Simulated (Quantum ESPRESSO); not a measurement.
# Phonon transport in ZnS (F-43m) with pw.x and phono3py, part 3 of 5

How well does the lattice of ZnS conduct heat, and how do the transport settings change the answer?

Experimental results on record:
- thermal conductivity 27 W/m/K near room temperature (given in “Combining the AFLOW GIBBS and Elastic Libraries to efficiently and robustly screen thermo-mechanical properties of solids”, 2017, arXiv:1611.05714)

Quantum ESPRESSO 7.5; DFT LDA, scalar-relativistic, plane waves, GBRV ultrasoft pseudopotentials.

So far. Step 2 (A first coarse run): The start is under -5.2 GPa at this level and looks like an insulator or semiconductor on this mesh. Step 3 (Finding the static equilibrium): After the last step pw.x solved the final cell once more on a basis chosen for it, which moves the energy without moving the atoms. The relaxed cell has a = 5.292 Å (conventional setting).

The database entry behind the starting cell differs from later determinations by our own check (about 0.1 % short), so it need not match the best structure at ambient conditions.

## Step 4: Ground state at this cell

A tight ground state at this cell gives the energy of this member; its pressure is the stress at this cutoff, which can carry an offset from the finite basis.

scf.in

```
&control
   calculation = 'scf'
   prefix = 'x'
   outdir = './tmp'
   pseudo_dir = './pseudo'
   tprnfor = .true.
   tstress = .true.
/
&system
   ibrav = 0
   nat = 2
   ntyp = 2
   ecutwfc = 45.0
   ecutrho = 270.0
   occupations = 'fixed'
   nbnd = 15
/
&electrons
   conv_thr = 1.0d-12
   mixing_beta = 0.7
   electron_maxstep = 100
/
ATOMIC_SPECIES
 Zn     65.3800  Zn.upf
 S      32.0600  S.upf
CELL_PARAMETERS angstrom
     0.000000000    2.646000000    2.646000000
     2.646000000    0.000000000    2.646000000
     2.646000000    2.646000000    0.000000000
ATOMIC_POSITIONS crystal
 Zn     0.250000000   0.250000000   0.250000000
 S      0.000000000   0.000000000   0.000000000
K_POINTS automatic
 12 12 12 0 0 0
```

Command:

```
> OMP_NUM_THREADS=1 mpirun -n 8 pw.x -nk 8 -in scf.in > scf.out
```

The program printed:

```text
[banner, memory and clock lines left out]
Program PWSCF v.7.5

     Message from routine setup:
     using ibrav=0 with symmetry is DISCOURAGED, use correct ibrav instead

     G-vector sticks info

     bravais-lattice index     =            0
     lattice parameter (alat)  =       7.0714  a.u.
     unit-cell volume          =     250.0323 (a.u.)^3
     number of atoms/cell      =            2
     number of atomic types    =            2
     number of electrons       =        26.00
     number of Kohn-Sham states=           15
     kinetic-energy cutoff     =      45.0000  Ry
     charge density cutoff     =     270.0000  Ry
     scf convergence threshold =      1.0E-12
     mixing beta               =       0.7000
     number of iterations used =            8  plain     mixing
     Exchange-correlation=  SLA  PZ   NOGX NOGC
                           (   1   1   0   0   0   0   0)

     celldm(1)=   7.071372  celldm(2)=   0.000000  celldm(3)=   0.000000
     celldm(4)=   0.000000  celldm(5)=   0.000000  celldm(6)=   0.000000

     crystal axes: (cart. coord. in units of alat)
               a(1) = (   0.000000   0.707107   0.707107 )
               a(2) = (   0.707107   0.000000   0.707107 )
               a(3) = (   0.707107   0.707107   0.000000 )

     reciprocal axes: (cart. coord. in units 2 pi/alat)
               b(1) = ( -0.707107  0.707107  0.707107 )
               b(2) = (  0.707107 -0.707107  0.707107 )
               b(3) = (  0.707107  0.707107 -0.707107 )

     PseudoPot. # 1 for Zn read from file:
     ./pseudo/Zn.upf
     Pseudo is Ultrasoft, Zval = 20.0
     Using radial grid of  943 points,  6 beta functions with:
                l(1) =   0
                l(2) =   0
                l(3) =   1
                l(4) =   1
                l(5) =   2
                l(6) =   2
     Q(r) pseudized with  8 coefficients,  rinner =    1.100   1.100   1.100
                                                       1.100   1.100

     PseudoPot. # 2 for S  read from file:
     ./pseudo/S.upf
     Pseudo is Ultrasoft + core correction, Zval =  6.0
     Using radial grid of  907 points,  6 beta functions with:
                l(1) =   0
                l(2) =   0
                l(3) =   1
                l(4) =   1
                l(5) =   2
                l(6) =   2
     Q(r) pseudized with  8 coefficients,  rinner =    1.300   1.300   1.300
                                                       1.300   1.300

     atomic species   valence    mass     pseudopotential
     Zn               20.00    65.38000     Zn( 1.00)
     S                 6.00    32.06000     S ( 1.00)

     24 Sym. Ops. (no inversion) found

   Cartesian axes

     site n.     atom                  positions (alat units)
         1        Zn     tau(   1) = (   0.3535534   0.3535534   0.3535534  )
         2        S      tau(   2) = (   0.0000000   0.0000000   0.0000000  )

     number of k points=    72
                       cart. coord. in units 2pi/alat
        k(    1) = (   0.0000000   0.0000000   0.0000000), wk =   0.0011574
        k(    2) = (   0.0589256   0.0589256  -0.0589256), wk =   0.0092593
        k(    3) = (   0.1178511   0.1178511  -0.1178511), wk =   0.0092593
        k(    4) = (   0.1767767   0.1767767  -0.1767767), wk =   0.0092593
        k(    5) = (   0.2357023   0.2357023  -0.2357023), wk =   0.0092593
        k(    6) = (   0.2946278   0.2946278  -0.2946278), wk =   0.0092593
        k(    7) = (  -0.3535534  -0.3535534   0.3535534), wk =   0.0046296
        k(    8) = (   0.1178511   0.0000000  -0.0000000), wk =   0.0069444
        k(    9) = (   0.1767767   0.0589256  -0.0589256), wk =   0.0277778
        k(   10) = (   0.2357023   0.1178511  -0.1178511), wk =   0.0277778
        k(   11) = (   0.2946278   0.1767767  -0.1767767), wk =   0.0277778
        k(   12) = (   0.3535534   0.2357023  -0.2357023), wk =   0.0277778
        k(   13) = (  -0.2946278  -0.4124790   0.4124790), wk =   0.0277778
        k(   14) = (  -0.2357023  -0.3535534   0.3535534), wk =   0.0277778
        k(   15) = (  -0.1767767  -0.2946278   0.2946278), wk =   0.0277778
        k(   16) = (  -0.1178511  -0.2357023   0.2357023), wk =   0.0277778
[...]
k(   65) = (  -0.2357023  -0.4714045   0.7071068), wk =   0.0277778
        k(   66) = (  -0.1767767  -0.4124790   0.6481812), wk =   0.0555556
        k(   67) = (  -0.1178511  -0.3535534   0.5892557), wk =   0.0277778
        k(   68) = (  -0.1178511  -0.4714045   0.7071068), wk =   0.0277778
        k(   69) = (  -0.0589256  -0.4124790   0.6481812), wk =   0.0555556
        k(   70) = (   0.0000000  -0.3535534   0.5892557), wk =   0.0277778
        k(   71) = (  -0.7071068   0.2357023   0.0000000), wk =   0.0138889
        k(   72) = (  -0.7071068   0.3535534   0.0000000), wk =   0.0069444

     Dense  grid:    18763 G-vectors     FFT dimensions: (  40,  40,  40)

     Smooth grid:    10081 G-vectors     FFT dimensions: (  32,  32,  32)

     Initial potential from superposition of free atoms

     starting charge      25.9999, renormalised to      26.0000
     Starting wfcs are   17 randomized atomic wfcs

     per-process dynamical memory:    24.9 Mb

     Self-consistent Calculation

     iteration #  1     ecut=    45.00 Ry     beta= 0.70
     Davidson diagonalization with overlap
     ethr =  1.00E-02,  avg # of iterations =  3.9

     Threshold (ethr) on eigenvalues was too large:
     Diagonalizing with lowered threshold

     Davidson diagonalization with overlap
     ethr =  3.77E-04,  avg # of iterations =  2.2

     total energy              =    -485.40797101 Ry
     estimated scf accuracy    <       0.09911922 Ry

     iteration #  2     ecut=    45.00 Ry     beta= 0.70
     Davidson diagonalization with overlap
     ethr =  3.81E-04,  avg # of iterations =  2.8

     total energy              =    -485.43080510 Ry
     estimated scf accuracy    <       0.09313594 Ry

     iteration #  3     ecut=    45.00 Ry     beta= 0.70
     Davidson diagonalization with overlap
     ethr =  3.58E-04,  avg # of iterations =  2.0

     total energy              =    -485.45049159 Ry
     estimated scf accuracy    <       0.00256479 Ry

     iteration #  4     ecut=    45.00 Ry     beta= 0.70
     Davidson diagonalization with overlap
     ethr =  9.86E-06,  avg # of iterations =  4.6

     total energy              =    -485.45124122 Ry
     estimated scf accuracy    <       0.00016727 Ry

     iteration #  5     ecut=    45.00 Ry     beta= 0.70
     Davidson diagonalization with overlap
     ethr =  6.43E-07,  avg # of iterations =  2.8

[...]
-116.9392 -71.5715 -71.5715 -71.5715  -5.1333   0.7615   0.7615   1.2307
     1.2307   1.4065   1.5810   6.4071   6.4071  10.5844  14.0964

          k = 0.1179 0.0000-0.0000 (  1271 PWs)   bands (ev):

  -116.9392 -71.5715 -71.5714 -71.5714  -6.1304   0.6201   0.6531   0.6531
     1.1860   1.2015   6.7664   7.1585   7.1585  10.1884  13.1722

          k = 0.1768 0.0589-0.0589 (  1287 PWs)   bands (ev):

  -116.9392 -71.5716 -71.5715 -71.5715  -5.9962   0.6119   0.6788   0.6809
     1.1776   1.2066   5.8740   6.9097   7.0129  10.8039  12.9830

          k = 0.2357 0.1179-0.1179 (  1283 PWs)   bands (ev):

  -116.9392 -71.5716 -71.5715 -71.5715  -5.7703   0.6272   0.7151   0.7178
     1.1755   1.2128   4.7093   6.6405   6.7847  11.1578  13.2765

          k = 0.2946 0.1768-0.1768 (  1283 PWs)   bands (ev):

  -116.9392 -71.5716 -71.5715 -71.5715  -5.4979   0.6898   0.7507   0.7645
     1.1876   1.2226   3.5596   6.4199   6.5016  11.1425  13.7558

          k = 0.3536 0.2357-0.2357 (  1274 PWs)   bands (ev):

  -116.9392 -71.5716 -71.5715 -71.5715  -5.2504   0.7442   0.7709   0.9232
     1.2190   1.2321   2.5511   6.2415   6.2939  11.0391  13.7855

          k =-0.2946-0.4125 0.4125 (  1264 PWs)   bands (ev):

  -116.9392 -71.5715 -71.5715 -71.5715  -5.1127   0.7594   0.7777   1.1602
     1.2322   1.3668   1.7805   6.0597   6.2856  10.9803  13.7583

          k =-0.2357-0.3536 0.3536 (  1273 PWs)   bands (ev):

  -116.9392 -71.5716 -71.5716 -71.5715  -5.1422   0.7611   0.7728   1.1166
     1.2182   1.2788   2.0048   5.9904   6.3960  10.9998  13.8445

          k =-0.1768-0.2946 0.2946 (  1277 PWs)   bands (ev):

  -116.9392 -71.5716 -71.5715 -71.5715  -5.3259   0.7502   0.7558   0.8468
     1.1970   1.2347   2.8671   6.0489   6.6033  11.0892  14.0283

          k =-0.1179-0.2357 0.2357 (  1285 PWs)   bands (ev):

  -116.9392 -71.5716 -71.5715 -71.5715  -5.5911   0.6844   0.7261   0.7395
     1.1817   1.2189   3.9305   6.2329   6.8647  11.1818  14.0364

          k =-0.0589-0.1768 0.1768 (  1291 PWs)   bands (ev):

[...]
k =-0.0000-0.1179 0.1179 (  1281 PWs)   bands (ev):

[...]
k = 0.2357 0.0000-0.0000 (  1303 PWs)   bands (ev):

[...]
k = 0.2946 0.0589-0.0589 (  1291 PWs)   bands (ev):

[...]
k = 0.3536 0.1179-0.1179 (  1284 PWs)   bands (ev):

[...]
k = 0.4125 0.1768-0.1768 (  1274 PWs)   bands (ev):

[...]
k =-0.2357-0.4714 0.4714 (  1258 PWs)   bands (ev):

[...]
k =-0.1768-0.4125 0.4125 (  1273 PWs)   bands (ev):

[...]
k =-0.1179-0.3536 0.3536 (  1279 PWs)   bands (ev):

[...]
k =-0.0589-0.2946 0.2946 (  1279 PWs)   bands (ev):

[...]
k = 0.0000-0.2357 0.2357 (  1293 PWs)   bands (ev):

[...]
k = 0.3536 0.0000 0.0000 (  1283 PWs)   bands (ev):

[...]
k = 0.4125 0.0589-0.0589 (  1278 PWs)   bands (ev):

[...]
k = 0.4714 0.1179-0.1179 (  1278 PWs)   bands (ev):

[...]
k =-0.1768-0.5303 0.5303 (  1271 PWs)   bands (ev):

[...]
k =-0.1179-0.4714 0.4714 (  1270 PWs)   bands (ev):

[...]
k =-0.0589-0.4125 0.4125 (  1276 PWs)   bands (ev):

[...]
k = 0.0000-0.3536 0.3536 (  1278 PWs)   bands (ev):

[...]
k = 0.4714 0.0000-0.0000 (  1267 PWs)   bands (ev):

[...]
k = 0.5303 0.0589-0.0589 (  1275 PWs)   bands (ev):

[...]
k =-0.1179-0.5893 0.5893 (  1270 PWs)   bands (ev):

[...]
k =-0.0589-0.5303 0.5303 (  1272 PWs)   bands (ev):

[...]
k = 0.5893 0.0000-0.0000 (  1266 PWs)   bands (ev):

[...]
k = 0.0000-0.5893 0.5893 (  1264 PWs)   bands (ev):

[...]
k =-0.7071 0.0000 0.0000 (  1266 PWs)   bands (ev):

[...]
k = 0.2357 0.1179 0.0000 (  1282 PWs)   bands (ev):

[...]
k = 0.2946 0.1768-0.0589 (  1283 PWs)   bands (ev):

[...]
k = 0.3536 0.2357-0.1179 (  1280 PWs)   bands (ev):

[...]
k = 0.3536 0.1179 0.0000 (  1285 PWs)   bands (ev):

[...]
k = 0.4125 0.1768-0.0589 (  1281 PWs)   bands (ev):

[...]
k = 0.0000-0.2357 0.3536 (  1284 PWs)   bands (ev):

[...]
k = 0.4714 0.1179-0.0000 (  1274 PWs)   bands (ev):

[...]
k =-0.1179-0.5893 0.7071 (  1274 PWs)   bands (ev):

[...]
k =-0.0589-0.5303 0.6482 (  1274 PWs)   bands (ev):

[...]
k =-0.0000-0.4714 0.5893 (  1268 PWs)   bands (ev):

[...]
k =-0.7071 0.1179-0.0000 (  1276 PWs)   bands (ev):

[...]
k =-0.2357-0.4714 0.7071 (  1278 PWs)   bands (ev):

  -116.9392 -71.5716 -71.5716 -71.5715  -5.0759   0.7093   0.8285   0.9532
     1.2186   1.2760   3.1064   4.6397   5.6758  12.5672  12.7583

          k =-0.1768-0.4125 0.6482 (  1270 PWs)   bands (ev):

  -116.9392 -71.5716 -71.5716 -71.5715  -4.9202   0.7598   0.8564   1.0579
     1.2123   1.4029   2.5897   4.3226   5.3836  12.6475  13.1657

          k =-0.1179-0.3536 0.5893 (  1270 PWs)   bands (ev):

  -116.9392 -71.5716 -71.5716 -71.5715  -4.8612   0.7680   0.8767   1.1268
     1.1799   1.5547   2.2742   4.2457   5.2606  12.6763  13.1561

          k =-0.1179-0.4714 0.7071 (  1263 PWs)   bands (ev):

  -116.9392 -71.5716 -71.5715 -71.5715  -4.8493   0.7079   0.9118   1.0395
     1.2299   1.4536   2.6362   4.3702   4.9155  12.1336  12.7355

          k =-0.0589-0.4125 0.6482 (  1264 PWs)   bands (ev):

  -116.9392 -71.5716 -71.5715 -71.5715  -4.7896   0.7485   0.9294   1.0962
     1.1864   1.6118   2.4049   4.1052   4.7827  12.4499  13.3864

          k = 0.0000-0.3536 0.5893 (  1260 PWs)   bands (ev):

  -116.9392 -71.5716 -71.5715 -71.5715  -4.8165   0.7662   0.9040   1.1299
     1.1623   1.5674   2.4408   4.0107   4.9975  12.6896  13.5728

          k =-0.7071 0.2357 0.0000 (  1268 PWs)   bands (ev):

  -116.9392 -71.5716 -71.5715 -71.5715  -4.7636   0.7037   0.9639   1.0575
     1.2202   1.6118   2.4106   4.4049   4.4811  11.9786  12.6833

          k =-0.7071 0.3536 0.0000 (  1256 PWs)   bands (ev):

  -116.9392 -71.5715 -71.5715 -71.5714  -4.7619   0.7619   0.9497   1.1152
     1.1508   1.6709   2.3895   4.2544   4.3577  12.8875  13.5434

     highest occupied, lowest unoccupied level (ev):     7.3826    9.5117

!    total energy              =    -485.45126765 Ry
     estimated scf accuracy    <          7.0E-13 Ry

     The total energy is the sum of the following terms:
     one-electron contribution =    -446.89059866 Ry
     hartree contribution      =     230.60883553 Ry
     xc contribution           =     -50.03249197 Ry
     ewald contribution        =    -219.13701255 Ry

     convergence has been achieved in  11 iterations

     Forces acting on atoms (cartesian axes, Ry/au):

     atom    1 type  1   force =     0.00000000    0.00000000   -0.00000000
     atom    2 type  2   force =     0.00000000    0.00000000    0.00000000

     Total force =     0.000000     Total SCF correction =     0.000000

     Computing stress (Cartesian axis) and pressure

          total   stress  (Ry/bohr**3)                   (kbar)     P=        0.80
   0.00000545   0.00000000   0.00000000            0.80        0.00        0.00
   0.00000000   0.00000545   0.00000000            0.00        0.80        0.00
   0.00000000   0.00000000   0.00000545            0.00        0.00        0.80

     XML data file, charge density, pseudopotentials, collected wavefunctions
```

Elapsed: 4.8 s, on 8 MPI ranks of Arm Neoverse V1, shared host; 38 s of CPU time.

This step gave:

| Property | Result |
| --- | --- |
| pressure | 0.08 GPa |
| gap on the k-mesh | 2.129 eV |

On a basis chosen for the relaxed cell the pressure is 0.08 GPa, small enough for phonons.

(Continued in part 4 of 5.)

[Logs are printed without paths, hosts, clocks, repeated set-up lines and the standing remarks that a program may print on its own settings, such as how far it seeks lower states.]

[Hosts, paths, dates, database ids (printed as entryN), source tags and the programs' standing remarks are cut or masked in the printed files.]

[A step with changed settings may run another functional than the one named; its input shows which.]

[Of the runs on displaced cells, only some may be shown.]
